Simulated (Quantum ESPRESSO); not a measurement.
# Band extrema and thermoelectric coefficients of MgS, part 4 of 7

Wanted: the gap, valleys, effective masses and constant-relaxation-time transport of MgS.

Quantum ESPRESSO 7.5; DFT LDA, scalar-relativistic, plane waves, GBRV ultrasoft pseudopotentials.

So far, gap on the ground-state mesh (eV): step 2 (a first look on a coarse mesh) 3.15; step 3 (relaxing cell and atoms, occupations fixed, SCF threshold …) 3.35. The relaxed cell has a = 3.984, c = 6.356 Å (conventional setting).

**5. Band mesh and path**

Transport needs the bands over the whole zone. They are solved at fixed density on 18×18×10 points, with empty bands.

nscf.in

```
 &control
  verbosity = 'high'
    calculation='nscf',
    prefix='x',
    outdir='./tmp',
    pseudo_dir='./pseudo',
 /
 &system
  nbnd = 26
    ibrav=0,
    nat=4,
    ntyp=2,
    ecutwfc=45.0,
    ecutrho=270.0,
    occupations='fixed',
 /
 &electrons
  diago_full_acc = .true.
  diago_thr_init = 1.0d-9
    conv_thr=1.0d-12,
    mixing_beta=0.7,
    electron_maxstep=100,
 /
ATOMIC_SPECIES
 Mg     24.3050  Mg.upf
 S      32.0600  S.upf
CELL_PARAMETERS angstrom
     3.984064570    0.000000000    0.000000000
    -1.992032285    3.450301127    0.000000000
     0.000000000    0.000000000    6.356290860
ATOMIC_POSITIONS crystal
 Mg     0.666666667   0.333333333   0.496539184
 Mg     0.333333333   0.666666667   0.996539184
 S      0.333333333   0.666666667   0.378459815
 S      0.666666667   0.333333333   0.878459816
K_POINTS automatic
 18 18 10 0 0 0
```

The run is started by

```
$ OMP_NUM_THREADS=1 mpirun -n 4 pw.x -nk 4 -in nscf.in > nscf.out
```

Output:

```text
[banner, memory and clock lines left out]
Program PWSCF v.7.5

     Atomic positions and unit cell read from directory:
     ./tmp/x.save/

     Message from routine setup:
     using ibrav=0 with symmetry is DISCOURAGED, use correct ibrav instead

     G-vector sticks info

     bravais-lattice index     =            0
     lattice parameter (alat)  =       7.5288  a.u.
     unit-cell volume          =     589.6356 (a.u.)^3
     number of atoms/cell      =            4
     number of atomic types    =            2
     number of electrons       =        32.00
     number of Kohn-Sham states=           26
     kinetic-energy cutoff     =      45.0000  Ry
     charge density cutoff     =     270.0000  Ry
     Exchange-correlation=  SLA  PZ   NOGX NOGC
                           (   1   1   0   0   0   0   0)

     celldm(1)=   7.528791  celldm(2)=   0.000000  celldm(3)=   0.000000
     celldm(4)=   0.000000  celldm(5)=   0.000000  celldm(6)=   0.000000

     crystal axes: (cart. coord. in units of alat)
               a(1) = (   1.000000   0.000000   0.000000 )
               a(2) = (  -0.500000   0.866025   0.000000 )
               a(3) = (   0.000000   0.000000   1.595429 )

     reciprocal axes: (cart. coord. in units 2 pi/alat)
               b(1) = (  1.000000  0.577350 -0.000000 )
               b(2) = (  0.000000  1.154701  0.000000 )
               b(3) = (  0.000000 -0.000000  0.626791 )

     PseudoPot. # 1 for Mg read from file:
     ./pseudo/Mg.upf
     Pseudo is Ultrasoft, Zval = 10.0
     Using radial grid of  821 points,  7 beta functions with:
                l(1) =   0
                l(2) =   0
                l(3) =   0
                l(4) =   1
                l(5) =   1
                l(6) =   2
                l(7) =   2
     Q(r) pseudized with  8 coefficients,  rinner =    1.200   1.200   1.200
                                                       1.200   1.200

     PseudoPot. # 2 for S  read from file:
     ./pseudo/S.upf
     Pseudo is Ultrasoft + core correction, Zval =  6.0
     Using radial grid of  907 points,  6 beta functions with:
                l(1) =   0
                l(2) =   0
                l(3) =   1
                l(4) =   1
                l(5) =   2
                l(6) =   2
     Q(r) pseudized with  8 coefficients,  rinner =    1.300   1.300   1.300
                                                       1.300   1.300

     atomic species   valence    mass     pseudopotential
     Mg               10.00    24.30500     Mg( 1.00)
     S                 6.00    32.06000     S ( 1.00)

     12 Sym. Ops. (no inversion) found ( 6 have fractional translation)

   Cartesian axes

     site n.     atom                  positions (alat units)
         1        Mg     tau(   1) = (   0.5000000   0.2886751   0.7921929  )
         2        Mg     tau(   2) = (  -0.0000000   0.5773503   1.5899072  )
         3        S      tau(   3) = (  -0.0000000   0.5773503   0.6038056  )
         4        S      tau(   4) = (   0.5000000   0.2886751   1.4015200  )

   Crystallographic axes

     site n.     atom                  positions (cryst. coord.)
         1        Mg     tau(   1) = (  0.6666667  0.3333333  0.4965392  )
         2        Mg     tau(   2) = (  0.3333333  0.6666667  0.9965392  )
         3        S      tau(   3) = (  0.3333333  0.6666667  0.3784598  )
         4        S      tau(   4) = (  0.6666667  0.3333333  0.8784598  )

     number of k points=   222
                       cart. coord. in units 2pi/alat
        k(    1) = (   0.0000000   0.0000000   0.0000000), wk =   0.0006173
        k(    2) = (   0.0000000   0.0000000   0.0626791), wk =   0.0012346
        k(    3) = (   0.0000000   0.0000000   0.1253582), wk =   0.0012346
        k(    4) = (   0.0000000   0.0000000   0.1880372), wk =   0.0012346
        k(    5) = (   0.0000000   0.0000000   0.2507163), wk =   0.0012346
        k(    6) = (   0.0000000   0.0000000  -0.3133954), wk =   0.0006173
        [...]

                       cryst. coord.
        k(    1) = (   0.0000000   0.0000000   0.0000000), wk =   0.0006173
        k(    2) = (   0.0000000   0.0000000   0.1000000), wk =   0.0012346
        k(    3) = (   0.0000000   0.0000000   0.2000000), wk =   0.0012346
        k(    4) = (   0.0000000   0.0000000   0.3000000), wk =   0.0012346
        k(    5) = (   0.0000000   0.0000000   0.4000000), wk =   0.0012346
        k(    6) = (   0.0000000   0.0000000  -0.5000000), wk =   0.0006173
        [...]

     Dense  grid:    44151 G-vectors     FFT dimensions: (  40,  40,  64)

     Smooth grid:    24045 G-vectors     FFT dimensions: (  36,  36,  54)

     Dynamical RAM for                 wfc:       1.19 MB

     Dynamical RAM for     wfc (w. buffer):       1.19 MB

     Dynamical RAM for           str. fact:       1.35 MB

     Dynamical RAM for           local pot:       0.00 MB

     Dynamical RAM for          nlocal pot:       3.39 MB

     Dynamical RAM for                qrad:       3.52 MB

     Dynamical RAM for          rho,v,vnew:       4.36 MB

     Dynamical RAM for           G-vectors:       2.71 MB

     Dynamical RAM for          h,s,v(r/c):       0.12 MB

     Dynamical RAM for          <psi|beta>:       0.03 MB

     Dynamical RAM for                 psi:       2.39 MB

     Dynamical RAM for                hpsi:       2.39 MB

     Dynamical RAM for                spsi:       2.39 MB

     Dynamical RAM for      wfcinit/wfcrot:       2.40 MB

     Dynamical RAM for           addusdens:      35.37 MB

     The potential is recalculated from file :
     ./tmp/x.save/charge-density

     Starting wfcs are   18 randomized atomic wfcs +    8 random wfcs

     Band Structure Calculation
     Davidson diagonalization with overlap

     Computing kpt #:     1  of    56 on this pool

     Computing kpt #:     2  of    56 on this pool

     Computing kpt #:     3  of    56 on this pool

     Computing kpt #:     4  of    56 on this pool

     Computing kpt #:     5  of    56 on this pool

     Computing kpt #:     6  of    56 on this pool

     Computing kpt #:     7  of    56 on this pool

     Computing kpt #:     8  of    56 on this pool

     Computing kpt #:     9  of    56 on this pool

     Computing kpt #:    10  of    56 on this pool

     Computing kpt #:    11  of    56 on this pool

     Computing kpt #:    12  of    56 on this pool

     Computing kpt #:    13  of    56 on this pool

     Computing kpt #:    14  of    56 on this pool

     Computing kpt #:    15  of    56 on this pool

     Computing kpt #:    16  of    56 on this pool

[...]
Computing kpt #:    49  of    56 on this pool

     Computing kpt #:    50  of    56 on this pool

     Computing kpt #:    51  of    56 on this pool

     Computing kpt #:    52  of    56 on this pool

     Computing kpt #:    53  of    56 on this pool

     Computing kpt #:    54  of    56 on this pool

     Computing kpt #:    55  of    56 on this pool

     Computing kpt #:    56  of    56 on this pool

     ethr =  1.00E-09,  avg # of iterations = 41.1

     End of band structure calculation

          k = 0.0000 0.0000 0.0000 (  2941 PWs)   bands (ev):

   -69.8542 -69.8540 -37.2977 -37.2942 -37.2929 -37.2929 -37.2922 -37.2922
    -8.2787  -7.4652  -0.1944   2.6467   2.6467   3.0877   3.0877   3.2325
     6.5810   7.7964  10.5917  10.5917  11.3455  11.6515  11.6515  12.3298
    12.4076  12.4076

          k = 0.0000 0.0000 0.0627 (  2971 PWs)   bands (ev):

   -69.8542 -69.8541 -37.2976 -37.2943 -37.2929 -37.2929 -37.2923 -37.2923
    -8.2618  -7.4891  -0.1309   2.6567   2.6567   3.0762   3.0762   3.0843
     6.7253   7.8238  10.5762  10.5762  11.2639  11.5726  11.5726  12.2057
    12.5215  12.5215

          k = 0.0000 0.0000 0.1254 (  2978 PWs)   bands (ev):

   -69.8542 -69.8541 -37.2974 -37.2946 -37.2928 -37.2928 -37.2923 -37.2923
    -8.2121  -7.5571   0.0548   2.6862   2.6862   2.7082   3.0428   3.0428
     7.0817   7.8998  10.5515  10.5515  11.0603  11.3775  11.3775  11.8835
    12.8383  12.8383

          k = 0.0000 0.0000 0.1880 (  2954 PWs)   bands (ev):

   -69.8541 -69.8541 -37.2970 -37.2950 -37.2927 -37.2927 -37.2924 -37.2924
    -8.1327  -7.6588   0.3503   2.2204   2.7326   2.7326   2.9916   2.9916
     7.5076   8.0029  10.5562  10.5562  10.8336  11.1406  11.1406  11.4658
    13.3091  13.3091

     [... levels at further points cut ...]
          k = 0.3333 0.5774-0.3134 (  3024 PWs)   bands (ev):

   -69.8540 -69.8540 -37.2964 -37.2964 -37.2940 -37.2940 -37.2939 -37.2939
    -7.3273  -7.3273   0.2747   0.2747   1.0991   1.0991   2.6867   2.6867
     8.8814   8.8814   9.4472   9.4472  11.6430  11.6430  12.4031  12.4031
    13.9309  13.9309

     highest occupied, lowest unoccupied level (ev):     3.2325    6.5810

     XML data file, pseudopotentials, collected wavefunctions
```

Elapsed: 71 s, on 4 MPI ranks of Arm Neoverse V1, shared host; peak memory 0.09 GiB; 4.7 min of CPU time.

This step gave:

```
gap on the band mesh : 3.349 eV
```

**6. Bands along a path**

Eigenvalues along a path through the zone show the dispersion between the points of the mesh.

A path through the symmetry points, for the eye.

bands.in, as its differences from nscf.in of step 5:

```diff
@@ -2,3 +2,3 @@
   verbosity = 'high'
-    calculation='nscf',
+    calculation='bands',
     prefix='x',
@@ -35,3 +35,12 @@
  S      0.666666667   0.333333333   0.878459816
-K_POINTS automatic
- 18 18 10 0 0 0
+K_POINTS crystal
+ 75
+   0.000000000  0.000000000  0.000000000 1
+   0.062500000  0.000000000  0.000000000 1
+   0.125000000  0.000000000  0.000000000 1
+   0.187500000  0.000000000  0.000000000 1
+   0.250000000  0.000000000  0.000000000 1
+   0.312500000  0.000000000  0.000000000 1
+   0.375000000  0.000000000  0.000000000 1
+   0.437500000  0.000000000  0.000000000 1
+      [... 67 more points cut here ...]
```

The run is started by

```
$ OMP_NUM_THREADS=1 mpirun -n 4 pw.x -nk 4 -in bands.in > bands.out
```

Output:

```text
[banner, memory and clock lines left out]
Program PWSCF v.7.5

     Atomic positions and unit cell read from directory:
     ./tmp/x.save/

     Message from routine setup:
     using ibrav=0 with symmetry is DISCOURAGED, use correct ibrav instead

     G-vector sticks info

     bravais-lattice index     =            0
     lattice parameter (alat)  =       7.5288  a.u.
     unit-cell volume          =     589.6356 (a.u.)^3
     number of atoms/cell      =            4
     number of atomic types    =            2
     number of electrons       =        32.00
     number of Kohn-Sham states=           26
     kinetic-energy cutoff     =      45.0000  Ry
     charge density cutoff     =     270.0000  Ry
     Exchange-correlation=  SLA  PZ   NOGX NOGC
                           (   1   1   0   0   0   0   0)

     celldm(1)=   7.528791  celldm(2)=   0.000000  celldm(3)=   0.000000
     celldm(4)=   0.000000  celldm(5)=   0.000000  celldm(6)=   0.000000

     crystal axes: (cart. coord. in units of alat)
               a(1) = (   1.000000   0.000000   0.000000 )
               a(2) = (  -0.500000   0.866025   0.000000 )
               a(3) = (   0.000000   0.000000   1.595429 )

     reciprocal axes: (cart. coord. in units 2 pi/alat)
               b(1) = (  1.000000  0.577350 -0.000000 )
               b(2) = (  0.000000  1.154701  0.000000 )
               b(3) = (  0.000000 -0.000000  0.626791 )

     PseudoPot. # 1 for Mg read from file:
     ./pseudo/Mg.upf
     Pseudo is Ultrasoft, Zval = 10.0
     Using radial grid of  821 points,  7 beta functions with:
                l(1) =   0
                l(2) =   0
                l(3) =   0
                l(4) =   1
                l(5) =   1
                l(6) =   2
                l(7) =   2
     Q(r) pseudized with  8 coefficients,  rinner =    1.200   1.200   1.200
                                                       1.200   1.200

     PseudoPot. # 2 for S  read from file:
     ./pseudo/S.upf
     Pseudo is Ultrasoft + core correction, Zval =  6.0
     Using radial grid of  907 points,  6 beta functions with:
                l(1) =   0
                l(2) =   0
                l(3) =   1
                l(4) =   1
                l(5) =   2
                l(6) =   2
     Q(r) pseudized with  8 coefficients,  rinner =    1.300   1.300   1.300
                                                       1.300   1.300

     atomic species   valence    mass     pseudopotential
     Mg               10.00    24.30500     Mg( 1.00)
     S                 6.00    32.06000     S ( 1.00)

     12 Sym. Ops. (no inversion) found ( 6 have fractional translation)

   Cartesian axes

     site n.     atom                  positions (alat units)
         1        Mg     tau(   1) = (   0.5000000   0.2886751   0.7921929  )
         2        Mg     tau(   2) = (  -0.0000000   0.5773503   1.5899072  )
         3        S      tau(   3) = (  -0.0000000   0.5773503   0.6038056  )
         4        S      tau(   4) = (   0.5000000   0.2886751   1.4015200  )

   Crystallographic axes

     site n.     atom                  positions (cryst. coord.)
         1        Mg     tau(   1) = (  0.6666667  0.3333333  0.4965392  )
         2        Mg     tau(   2) = (  0.3333333  0.6666667  0.9965392  )
         3        S      tau(   3) = (  0.3333333  0.6666667  0.3784598  )
         4        S      tau(   4) = (  0.6666667  0.3333333  0.8784598  )

     number of k points=    75
                       cart. coord. in units 2pi/alat
        k(    1) = (   0.0000000   0.0000000   0.0000000), wk =   0.0266667
        k(    2) = (   0.0625000   0.0360844   0.0000000), wk =   0.0266667
        k(    3) = (   0.1250000   0.0721688   0.0000000), wk =   0.0266667
        k(    4) = (   0.1875000   0.1082532   0.0000000), wk =   0.0266667
        k(    5) = (   0.2500000   0.1443376   0.0000000), wk =   0.0266667
        k(    6) = (   0.3125000   0.1804220   0.0000000), wk =   0.0266667
        [...]

                       cryst. coord.
        k(    1) = (   0.0000000   0.0000000   0.0000000), wk =   0.0266667
        k(    2) = (   0.0625000   0.0000000   0.0000000), wk =   0.0266667
        k(    3) = (   0.1250000   0.0000000   0.0000000), wk =   0.0266667
        k(    4) = (   0.1875000   0.0000000   0.0000000), wk =   0.0266667
        k(    5) = (   0.2500000   0.0000000   0.0000000), wk =   0.0266667
        k(    6) = (   0.3125000   0.0000000   0.0000000), wk =   0.0266667
        [...]

     Dense  grid:    44151 G-vectors     FFT dimensions: (  40,  40,  64)

     Smooth grid:    24045 G-vectors     FFT dimensions: (  36,  36,  54)

     Dynamical RAM for                 wfc:       1.19 MB

     Dynamical RAM for     wfc (w. buffer):       1.19 MB

     Dynamical RAM for           str. fact:       1.35 MB

     Dynamical RAM for           local pot:       0.00 MB

     Dynamical RAM for          nlocal pot:       3.39 MB

     Dynamical RAM for                qrad:       3.52 MB

     Dynamical RAM for          rho,v,vnew:       4.36 MB

     Dynamical RAM for           G-vectors:       2.71 MB

     Dynamical RAM for          h,s,v(r/c):       0.12 MB

     Dynamical RAM for          <psi|beta>:       0.03 MB

     Dynamical RAM for                 psi:       2.39 MB

     Dynamical RAM for                hpsi:       2.39 MB

     Dynamical RAM for                spsi:       2.39 MB

     Dynamical RAM for      wfcinit/wfcrot:       2.40 MB

     Dynamical RAM for           addusdens:      35.37 MB

     The potential is recalculated from file :
     ./tmp/x.save/charge-density

     Starting wfcs are   18 randomized atomic wfcs +    8 random wfcs

     Band Structure Calculation
     Davidson diagonalization with overlap

     Computing kpt #:     1  of    19 on this pool

     Computing kpt #:     2  of    19 on this pool

     Computing kpt #:     3  of    19 on this pool

     Computing kpt #:     4  of    19 on this pool

     Computing kpt #:     5  of    19 on this pool

     Computing kpt #:     6  of    19 on this pool

     Computing kpt #:     7  of    19 on this pool

     Computing kpt #:     8  of    19 on this pool

     Computing kpt #:     9  of    19 on this pool

     Computing kpt #:    10  of    19 on this pool

     Computing kpt #:    11  of    19 on this pool

     Computing kpt #:    12  of    19 on this pool

     Computing kpt #:    13  of    19 on this pool

     Computing kpt #:    14  of    19 on this pool

     Computing kpt #:    15  of    19 on this pool

     Computing kpt #:    16  of    19 on this pool

     Computing kpt #:    17  of    19 on this pool

     Computing kpt #:    18  of    19 on this pool

     Computing kpt #:    19  of    19 on this pool

     ethr =  1.00E-09,  avg # of iterations = 46.6

     End of band structure calculation

          k = 0.0000 0.0000 0.0000 (  2941 PWs)   bands (ev):

   -69.8542 -69.8540 -37.2977 -37.2942 -37.2929 -37.2929 -37.2922 -37.2922
    -8.2787  -7.4652  -0.1944   2.6467   2.6467   3.0877   3.0877   3.2325
     6.5810   7.7964  10.5917  10.5917  11.3455  11.6515  11.6515  12.3298
    12.4076  12.4076

          k = 0.0625 0.0361 0.0000 (  2964 PWs)   bands (ev):

   -69.8542 -69.8540 -37.2977 -37.2943 -37.2930 -37.2929 -37.2923 -37.2923
    -8.2572  -7.4542  -0.1621   2.5071   2.6093   2.9297   3.0797   3.2168
     6.7646   7.9524  10.4382  10.6840  11.4175  11.4960  11.7437  12.0502
    12.2894  12.3093

          k = 0.1250 0.0722 0.0000 (  2980 PWs)   bands (ev):

   -69.8542 -69.8540 -37.2976 -37.2943 -37.2932 -37.2930 -37.2926 -37.2923
    -8.1944  -7.4232  -0.0664   2.1407   2.5109   2.5512   3.0518   3.1665
     7.2111   8.3284  10.1429  10.9416  10.9802  11.5463  11.6550  11.8983
    12.1640  12.2062

          k = 0.1875 0.1083 0.0000 (  2988 PWs)   bands (ev):

   -69.8541 -69.8540 -37.2974 -37.2944 -37.2936 -37.2931 -37.2930 -37.2924
    -8.0954  -7.3780   0.0881   1.6585   2.0951   2.3793   3.0016   3.0768
     7.7336   8.6309  10.0509  10.3142  11.2118  11.2124  11.8331  11.8582
    12.2321  12.5676

     [... levels at further points cut ...]
          k = 0.3333 0.5774 0.0000 (  2994 PWs)   bands (ev):

   -69.8540 -69.8540 -37.2958 -37.2958 -37.2944 -37.2944 -37.2944 -37.2935
    -7.3357  -7.3357   0.5875   0.8223   0.8223   1.7917   1.7948   1.7948
     7.8094  10.1154  10.5357  10.5357  11.1473  11.1473  12.5771  13.5171
    13.5171  14.6151

     XML data file, pseudopotentials, collected wavefunctions
```

Run time: 27 s. Hardware: 4 MPI ranks; peak memory 0.09 GiB; 1.8 min of CPU time.

Electronic bands along the path, in eV, zero at the Fermi or highest occupied level of the dense run; v1 is the highest filled band, c1 the lowest empty one:

```
    point     v4     v3     v2     v1    c1    c2    c3    c4
        Γ  -0.59  -0.14  -0.14   0.00  3.35  4.56  7.36  7.36
  halfway  -1.59  -0.99  -0.30  -0.29  4.90  5.37  6.45  7.17
        M  -2.00  -1.30  -1.01  -0.48  4.51  5.02  5.70  7.34
  halfway  -1.91  -1.75  -1.09  -0.96  4.86  5.50  6.37  7.44
        K  -2.41  -1.44  -1.44  -1.44  4.58  6.88  7.30  7.30
  halfway  -2.05  -1.11  -0.57  -0.39  5.47  6.03  6.20  6.35
        Γ  -0.59  -0.14  -0.14   0.00  3.35  4.56  7.36  7.36
  halfway  -0.53  -0.53  -0.21  -0.21  4.06  4.72  7.32  7.32
        A  -0.37  -0.37  -0.37  -0.37  4.84  4.84  7.50  7.50
  halfway  -0.96  -0.96  -0.67  -0.67  5.21  5.21  6.70  6.70
        L  -0.93  -0.93  -0.85  -0.85  4.45  4.45  6.15  6.15
  halfway  -1.60  -1.60  -0.62  -0.62  5.01  5.01  6.53  6.53
        H  -2.13  -2.13  -0.55  -0.55  5.65  5.65  6.21  6.21
  halfway  -1.09  -1.09  -0.76  -0.76  5.43  5.43  6.82  6.82
        A  -0.37  -0.37  -0.37  -0.37  4.84  4.84  7.50  7.50
jump to L  -0.93  -0.93  -0.85  -0.85  4.45  4.45  6.15  6.15
  halfway  -1.55  -1.20  -0.74  -0.62  4.31  4.67  6.56  6.65
        M  -2.00  -1.30  -1.01  -0.48  4.51  5.02  5.70  7.34
jump to H  -2.13  -2.13  -0.55  -0.55  5.65  5.65  6.21  6.21
  halfway  -2.51  -1.67  -0.94  -0.94  5.10  6.30  6.30  6.82
        K  -2.41  -1.44  -1.44  -1.44  4.58  6.88  7.30  7.30
```

On this path the gap is direct, 3.35 eV, with the valence top at Γ and the conduction bottom at Γ.

[end of part 4 of 7]

[Launcher and loader lines and one remark on files are left out of these logs.]

[Logs are printed without paths, hosts, clocks, repeated set-up lines and the standing remarks that a program may print on its own settings, such as how far it seeks lower states.]

[Hosts, paths, dates, database ids (printed as entryN), source tags and the programs' standing remarks are cut or masked in the printed files.]
